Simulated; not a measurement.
## Li3SCl (model structure): convergence and level of theory in optics

Settings are changed, step by step, from a base run on Li3SCl (model structure). The cell was made here by substitution or stacking, whether or not such a phase is known. It was built so: All Br replaced by Cl and O replaced by S in the Pm-3m structure of Li3BrO.

Method: DFT, PBE, plane-wave PAW, default files, scalar-relativistic, independent-particle optical response without local fields.

### 1. Starting point

Symmetry: Pm-3m, No. 221, cubic system. Conventional cell: a = 4.190 Å, b = 4.190 Å, c = 4.190 Å, α = 90.00°, β = 90.00°, γ = 90.00°. Nearest to Cl lie 12 Li at 2.96 Å. S has 6 Li at 2.10 Å nearest. Nearest to Li lie 2 S at 2.10 Å and 4 Cl at 2.96 Å and 8 Li at 2.96 Å. All Br replaced by Cl and O replaced by S in the Pm-3m structure of Li3BrO. Farther neighbours and most contacts between anions are not listed.

Coordinates:

```cif
data_structure
_symmetry_space_group_name_H-M 'P 1'
_symmetry_Int_Tables_number 1
_cell_length_a 4.1905
_cell_length_b 4.1905
_cell_length_c 4.1905
_cell_angle_alpha 90.000
_cell_angle_beta 90.000
_cell_angle_gamma 90.000
_cell_volume 73.59
loop_
_atom_site_label
_atom_site_type_symbol
_atom_site_fract_x
_atom_site_fract_y
_atom_site_fract_z
_atom_site_occupancy
Cl1 Cl 0.50000 0.50000 0.50000 1
S2 S 0.00000 0.00000 0.00000 1
Li3 Li 0.00000 0.00000 0.50000 1
Li4 Li 0.00000 0.50000 0.00000 1
Li5 Li 0.50000 0.00000 0.00000 1
```

### 2. Relaxation

Spectra hang on bond lengths, so the cell is first brought to its minimum.

This step: DFT, PBE, plane-wave PAW, default files, scalar-relativistic, relaxation.

input.yaml

```yaml
crystal:
  lattice:
    - [4.19048842, 0.0, 0.0]
    - [0.0, 4.19048842, 0.0]
    - [0.0, 0.0, 4.19048842]
  atoms:
    - { symbol: Cl, position: [0.5, 0.5, 0.5] }
    - { symbol: S, position: [0.0, 0.0, 0.0] }
    - { symbol: Li, position: [0.0, 0.0, 0.5] }
    - { symbol: Li, position: [0.0, 0.5, 0.0] }
    - { symbol: Li, position: [0.5, 0.0, 0.0] }
kpoints:
  mp_grid: { grid: [5, 5, 5] }
scf:
  occupations: { method: fermi_dirac, width: 0.05 }
hamiltonian:
  xc: pbe
  pseudopotentials: { kind: paw }
output:
  forces: true
  stress: true
relax:
  f_tol: 0.02
  max_steps: 50
  cell: {}
```

Launch:

```console
> dft run input.yaml --threads 4 --pin off --max-ram 8192MiB --backend cpu --events-out ev --progress --plain --runs-dir out
```

Numbers of over 12 decimals in the logs are rounded to 6 here.

Log:

```text
Engine: dft, x86_64-unknown-linux-gnu
Pseudopotentials: kind: paw
Pseudopotential: Cl, paw, valence charge 7, recommended cutoff 420 eV (normal), Cl.paw
Pseudopotential: S, paw, valence charge 6, recommended cutoff 420 eV (normal), S.paw
Pseudopotential: Li, paw, valence charge 3, recommended cutoff 420 eV (normal), Li.paw
Functional definition: PBE
  parameter kappa = 0.804
[...]
F+E_penalty+E_count = -2602.49232380 eV   max|allowed force component| = 1.439e-30 eV/Å   (the final SCF, on the basis selected at the relaxed cell)
  cell:  # Å, volume = 96.7965 Å³
    - [4.591485, 0, 0]
    - [0, 4.591485, 0]
    - [0, 0, 4.591485]
  atoms:
    - { symbol: Cl, position: [0.5, 0.5, 0.5] }
    - { symbol: S, position: [0, 0, 0] }
    - { symbol: Li, position: [0, 0, 0.5] }
    - { symbol: Li, position: [0, 0.5, 0] }
    - { symbol: Li, position: [0.5, 0, 0] }
[key lines of the parts left out:]
SCF converged after 5 iterations
Free energy (F): -2602.492324 eV
Fermi energy:    2.906118 eV
P = ⅓ Tr σ = 0.0021 GPa (0.021 kbar)
```

It took 1.8 s on 4 threads of Intel Xeon 6975P-C (Granite Rapids), shared host; peak memory 0.43 GiB; 5.1 s of CPU time.

Step by step:

```
step  energy less that of the first step (eV)  largest force component (eV/Å)  pressure (GPa)  volume (Å³)
   1                                   0.0000                          0.0000           13.50        73.59
   2                                  -0.5583                          0.0000            5.85        83.17
   3                                  -0.7571                          0.0000            1.45        92.34
   4                                  -0.7750                          0.0000            0.25        95.80
   5                                  -0.7756                          0.0000            0.00        96.61
  6*                                  -0.7782                          0.0000            0.06        96.61
   7                                  -0.7782                          0.0000            0.00        96.80
  8*                                  -0.7782                          0.0000            0.00        96.80
```

Relaxation steps marked * repeat the geometry before them on a plane-wave basis chosen anew for their cell, so energy and pressure can jump there.

Forces are held to the 48 operations that the run works with; a distortion that breaks them can't arise in this run.

```
conventional cell, symmetrised  before  after   change
                         a (Å)   4.190  4.591   +9.6 %
                         b (Å)   4.190  4.591   +9.6 %
                         c (Å)   4.190  4.591   +9.6 %
              volume (Å³/atom)   14.72  19.36  +31.5 %
```

Final coordinates:

```xyz
5
Lattice="4.5915 0.0000 0.0000 0.0000 4.5915 0.0000 0.0000 0.0000 4.5915" Properties=species:S:1:pos:R:3 pbc="T T T"
Cl    2.2957    2.2957    2.2957
S     0.0000    0.0000    0.0000
Li    0.0000    0.0000    2.2957
Li    0.0000    2.2957    0.0000
Li    2.2957    0.0000    0.0000
```

The relaxation ends with a pressure of 0.00 GPa.

### 3. Spectrum

The spectrum is a sum over vertical transitions between filled and empty bands at the fixed density, so many empty bands are needed.

This step: DFT, PBE, plane-wave PAW, default files, scalar-relativistic, independent-particle optical response without local fields.

input.yaml

```yaml
crystal:
  lattice:
    - [4.591485194, 0.0, 0.0]
    - [0.0, 4.591485194, 0.0]
    - [0.0, 0.0, 4.591485194]
  atoms:
    - { symbol: Cl, position: [0.5, 0.5, 0.5] }
    - { symbol: S, position: [0.0, 0.0, 0.0] }
    - { symbol: Li, position: [0.0, 0.0, 0.5] }
    - { symbol: Li, position: [0.0, 0.5, 0.0] }
    - { symbol: Li, position: [0.5, 0.0, 0.0] }
kpoints:
  mp_grid: { grid: [5, 5, 5] }
scf:
  occupations: { method: fixed }
hamiltonian:
  xc: pbe
  pseudopotentials: { kind: paw }
output:
  optics:
    e_range: [0, 22]
    de: 0.05
    sigma: 0.15
    nscf_kmesh: { grid: [8, 8, 8] }
    bands: { spectra_wanted_up_to: 22 }
```

Log:

```text
[...]
Crystal: 5 atoms, lattice volume = 96.796 Å³
Basis set: ecut = 420 eV, 1863 PW (Γ)
Bands: 16, of which v1, the nominal top of the filled ones, is band 11 counted from 1 (10 counted from 0)
[...]
k-points: 10 of 125
[...]
SCF 1 converged in 8 iterations: F = -2602.492620 eV  dr2 = 2.42e-12
[...]
SCF converged after 8 iterations
Free energy (F): -2602.492620 eV
[...]
Fermi energy:    0.778439 eV
[...]
(head of the table of spectra)
# eps_inf(xx yy zz) = 3.485230 3.485230 3.485230
# eps_inf_bands = all
# eps_inf_summed_bands(xx yy zz) = 3.476129 3.476129 3.476129
# eps_inf_completed(xx yy zz) = 3.485230 3.485230 3.485230
# k_sum = mesh_cells
# eps2_relative_error = 0.0013
# eps_inf_relative_error = 0.0038
# f_sum_n_eff(xx yy zz) = 15.935105 15.935105 15.935105 of n_electrons = 22.000000
# f_sum_n_eff_momentum_only(xx yy zz) = 18.701180 18.701180 18.701180
# n_bands = 58
# n_bands_set_by = photon_energy
# valid_up_to_ev = 30.638687
# evaluated_top_ev = 77.750000
# all_electron_strengths = true
# band_completion = completed
# lanczos_steps = 6
# wanted_up_to_ev = 22.000000
# change_inside_cells = 0.0001 (estimated)
```

The job ended after 5 s (4 threads; peak memory 0.9 GiB).

Numbers from this step:

| Quantity | Value |
| --- | --- |
| electronic dielectric constant ε∞, mean over x, y and z (by symmetry where fewer were run) | 3.485 |
| absorption onset, first axis (α over 10⁴ cm⁻¹, or the direct gap if that lies higher) | 4.162 eV |
| main peak of Im epsilon, first axis | 7.934 eV |
| least direct gap on the mesh | 4.162 eV |
| bands summed | 58 |
| spectra valid up to | 30.64 eV |
| program's estimate of the k-sum error in Im epsilon | 0.13 % |
| electrons in the f-sum | 15.94 |

The Im ε, any direction has structure finer than the step of the table below, so its rows give means over 0.5 eV, whole bins alone (the curve runs from 0 to 22 eV). Peaks (eV: height): 5.60: 6.13, 6.85: 5.16, 7.95: 6.36, 10.15: 4.35.

Im ε, any direction against photon energy; means over each step:

```
photon energy (eV)  Im ε, any direction
               3.5                    0
               4.0               0.0807
               4.5                 1.12
               5.0                 2.73
               5.5                 5.53
               6.0                 3.14
               6.5                 2.80
               7.0                 4.76
               7.5                 4.75
               8.0                 5.87
               8.5                 4.70
               9.0                 3.24
               9.5                 2.36
              10.0                 3.83
              10.5                 3.09
              11.0                 1.57
              11.5                 1.16
              12.0                 1.63
              12.5                 1.19
              13.0                0.831
              13.5                0.881
              14.0                0.833
              14.5                0.713
              15.0                0.649
              15.5                0.549
              16.0                0.468
              16.5                0.488
              17.0                0.618
              17.5                0.674
              18.0                0.674
              18.5                0.587
              19.0                0.427
              19.5                0.297
              20.0                0.184
              20.5                0.131
              21.0                0.110
              21.5                0.104
```

### 4. Sum at the mesh points, 7×7×7

Without k·p interpolation the sum runs over the mesh points alone, as most programs do it; it is cheaper and noisier.

input.yaml, as its differences from that of step 3:

```diff
@@ -23,3 +23,4 @@
     sigma: 0.15
-    nscf_kmesh: { grid: [8, 8, 8] }
+    nscf_kmesh: { grid: [7, 7, 7] }
+    kdotp_interpolation: "off"
     bands: { spectra_wanted_up_to: 22 }
```

Log:

```text
[...]
Crystal: 5 atoms, lattice volume = 96.796 Å³
Basis set: ecut = 420 eV, 1863 PW (Γ)
Bands: 16, of which v1, the nominal top of the filled ones, is band 11 counted from 1 (10 counted from 0)
[...]
k-points: 10 of 125
[...]
SCF 1 converged in 8 iterations: F = -2602.492620 eV  dr2 = 2.42e-12
[...]
SCF converged after 8 iterations
Free energy (F): -2602.492620 eV
[...]
Fermi energy:    0.778439 eV
[...]
(head of the table of spectra)
# eps_inf(xx yy zz) = 3.485466 3.485466 3.485466
# eps_inf_bands = all
# eps_inf_summed_bands(xx yy zz) = 3.476369 3.476369 3.476369
# eps_inf_completed(xx yy zz) = 3.485466 3.485466 3.485466
# k_sum = mesh_points (output.optics.kdotp_interpolation: off)
# eps_inf_relative_error = 0.0018
# f_sum_n_eff(xx yy zz) = 15.938126 15.938126 15.938126 of n_electrons = 22.000000
# f_sum_n_eff_momentum_only(xx yy zz) = 18.699571 18.699571 18.699571
# n_bands = 58
# n_bands_set_by = photon_energy
# valid_up_to_ev = 31.251667
# evaluated_top_ev = 77.500000
# all_electron_strengths = true
# band_completion = completed
# lanczos_steps = 6
# wanted_up_to_ev = 22.000000
```

Wall time 1.8 s (4 threads); peak memory 0.42 GiB.

Numbers from this step:

- least direct gap on the mesh: 4.324 eV
- spectra valid up to: 31.25 eV

The sum runs over mesh points 0.20 Å⁻¹ apart with no interpolation, so peaks are partly noise of the mesh and static values carry its error.

The Im ε has structure finer than the step of the table below, so its rows give means over 0.5 eV, whole bins alone (the curve runs from 0 to 22 eV). Peaks (eV: height): base run 5.60: 6.13, 6.85: 5.16, 7.95: 6.36, 10.15: 4.35; sum at the mesh points, 7×7×7 5.65: 6.42, 6.75: 5.55, 7.20: 5.20, 7.95: 6.99, 10.20: 4.71, 11.85: 2.02.

The runs together. The Im ε by photon energy; means over each step:

```
photon energy (eV)  base run  sum at the mesh points, 7×7×7
               3.5         0                              0
               4.0    0.0807                         0.0842
               4.5      1.12                           1.00
               5.0      2.73                           3.03
               5.5      5.53                           5.24
               6.0      3.14                           3.24
               6.5      2.80                           2.89
               7.0      4.76                           4.78
               7.5      4.75                           4.43
               8.0      5.87                           6.10
               8.5      4.70                           4.79
               9.0      3.24                           3.06
               9.5      2.36                           2.49
              10.0      3.83                           3.81
              10.5      3.09                           3.00
              11.0      1.57                           1.59
              11.5      1.16                           1.16
              12.0      1.63                           1.71
              12.5      1.19                           1.09
              13.0     0.831                          0.929
              13.5     0.881                          0.823
              14.0     0.833                          0.844
              14.5     0.713                          0.655
              15.0     0.649                          0.798
              15.5     0.549                          0.442
              16.0     0.468                          0.447
              16.5     0.488                          0.546
              17.0     0.618                          0.622
              17.5     0.674                          0.653
              18.0     0.674                          0.649
              18.5     0.587                          0.626
              19.0     0.427                          0.403
              19.5     0.297                          0.315
              20.0     0.184                          0.174
              20.5     0.131                          0.132
              21.0     0.110                          0.105
              21.5     0.104                          0.118
```

ε∞ stays at 3.49 and the least direct gap goes from 4.16 to 4.32 eV, in 35 % of the base run's time.

### 5. Norm-conserving files

Norm-conserving potentials need a higher cutoff and treat the core region otherwise than PAW, so they check the potentials.

This step: DFT, PBE, plane waves, norm-conserving files, scalar-relativistic, independent-particle optical response without local fields.

input.yaml, as its differences from that of step 4:

```diff
@@ -17,3 +17,3 @@
   xc: pbe
-  pseudopotentials: { kind: paw }
+  pseudopotentials: { kind: nc }
 output:
@@ -23,4 +23,3 @@
     sigma: 0.15
-    nscf_kmesh: { grid: [7, 7, 7] }
-    kdotp_interpolation: "off"
+    nscf_kmesh: { grid: [8, 8, 8] }
     bands: { spectra_wanted_up_to: 22 }
```

Log:

```text
[...]
Crystal: 5 atoms, lattice volume = 96.796 Å³
Basis set: ecut = 1034.032677 eV, 7153 PW (Γ)
Bands: 16, of which v1, the nominal top of the filled ones, is band 11 counted from 1 (10 counted from 0)
[...]
k-points: 10 of 125
[...]
SCF 1 converged in 8 iterations: F = -1343.151095 eV  dr2 = 4.35e-9
[...]
SCF converged after 8 iterations
Free energy (F): -1343.151095 eV
[...]
Fermi energy:    0.732456 eV
[...]
(head of the table of spectra)
# eps_inf(xx yy zz) = 3.489800 3.489800 3.489800
# eps_inf_bands = all
# eps_inf_summed_bands(xx yy zz) = 3.481577 3.481577 3.481577
# eps_inf_completed(xx yy zz) = 3.489800 3.489800 3.489800
# k_sum = mesh_cells
# eps2_relative_error = 0.0014
# eps_inf_relative_error = 0.0038
# f_sum_n_eff(xx yy zz) = 16.134546 16.134546 16.134546 of n_electrons = 22.000000
# f_sum_n_eff_momentum_only(xx yy zz) = 19.740465 19.740465 19.740465
# n_bands = 58
# n_bands_set_by = photon_energy
# valid_up_to_ev = 30.646098
# evaluated_top_ev = 77.750000
# band_completion = completed
# lanczos_steps = 8
# wanted_up_to_ev = 22.000000
# change_inside_cells = 0.0001 (estimated)
```

Elapsed: 12 s, on 4 threads; peak memory 1.3 GiB; 46 s of CPU time.

Numbers from this step:

| Property | Result |
| --- | --- |
| electronic dielectric constant ε∞, mean over x, y and z (by symmetry where fewer were run) | 3.490 |
| absorption onset, first axis (α over 10⁴ cm⁻¹, or the direct gap if that lies higher) | 4.165 eV |
| least direct gap on the mesh | 4.165 eV |
| spectra valid up to | 30.65 eV |
| program's estimate of the k-sum error in Im epsilon | 0.14 % |
| electrons in the f-sum | 16.13 |

The Im ε has structure finer than the step of the table below, so its rows give means over 0.5 eV, whole bins alone (the curve runs from 0 to 22 eV). Peaks (eV: height): base run 5.60: 6.13, 6.85: 5.16, 7.95: 6.36, 10.15: 4.35; norm-conserving files 5.60: 6.11, 6.85: 5.17, 7.95: 6.36, 10.15: 4.38, 11.90: 1.79.

The runs together. Table of Im ε by photon energy; means over each step:

```
photon energy (eV)  base run  norm-conserving files
               3.5         0                      0
               4.0    0.0807                 0.0777
               4.5      1.12                   1.11
               5.0      2.73                   2.72
               5.5      5.53                   5.51
               6.0      3.14                   3.14
               6.5      2.80                   2.77
               7.0      4.76                   4.77
               7.5      4.75                   4.76
               8.0      5.87                   5.88
               8.5      4.70                   4.71
               9.0      3.24                   3.25
               9.5      2.36                   2.36
              10.0      3.83                   3.83
              10.5      3.09                   3.13
              11.0      1.57                   1.59
              11.5      1.16                   1.16
              12.0      1.63                   1.64
              12.5      1.19                   1.21
              13.0     0.831                  0.840
              13.5     0.881                  0.894
              14.0     0.833                  0.845
              14.5     0.713                  0.723
              15.0     0.649                  0.659
              15.5     0.549                  0.559
              16.0     0.468                  0.477
              16.5     0.488                  0.498
              17.0     0.618                  0.632
              17.5     0.674                  0.690
              18.0     0.674                  0.693
              18.5     0.587                  0.604
              19.0     0.427                  0.443
              19.5     0.297                  0.308
              20.0     0.184                  0.192
              20.5     0.131                  0.136
              21.0     0.110                  0.114
              21.5     0.104                  0.107
```

ε∞ stays at 3.49, the least direct gap hardly moves (4.162 to 4.165 eV), the onset hardly moves (4.162 to 4.165 eV) and the main peak stays at 7.93 eV, at 2.3 times the base run's time.

[end of part 1 of 2]

[Logs are printed without paths, hosts, clocks, repeated set-up lines and the standing remarks that a program may print on its own settings, such as how far it seeks lower states.]

[Hosts, paths, dates, database ids (printed as entryN), source tags and the programs' standing remarks are cut or masked in the printed files.]
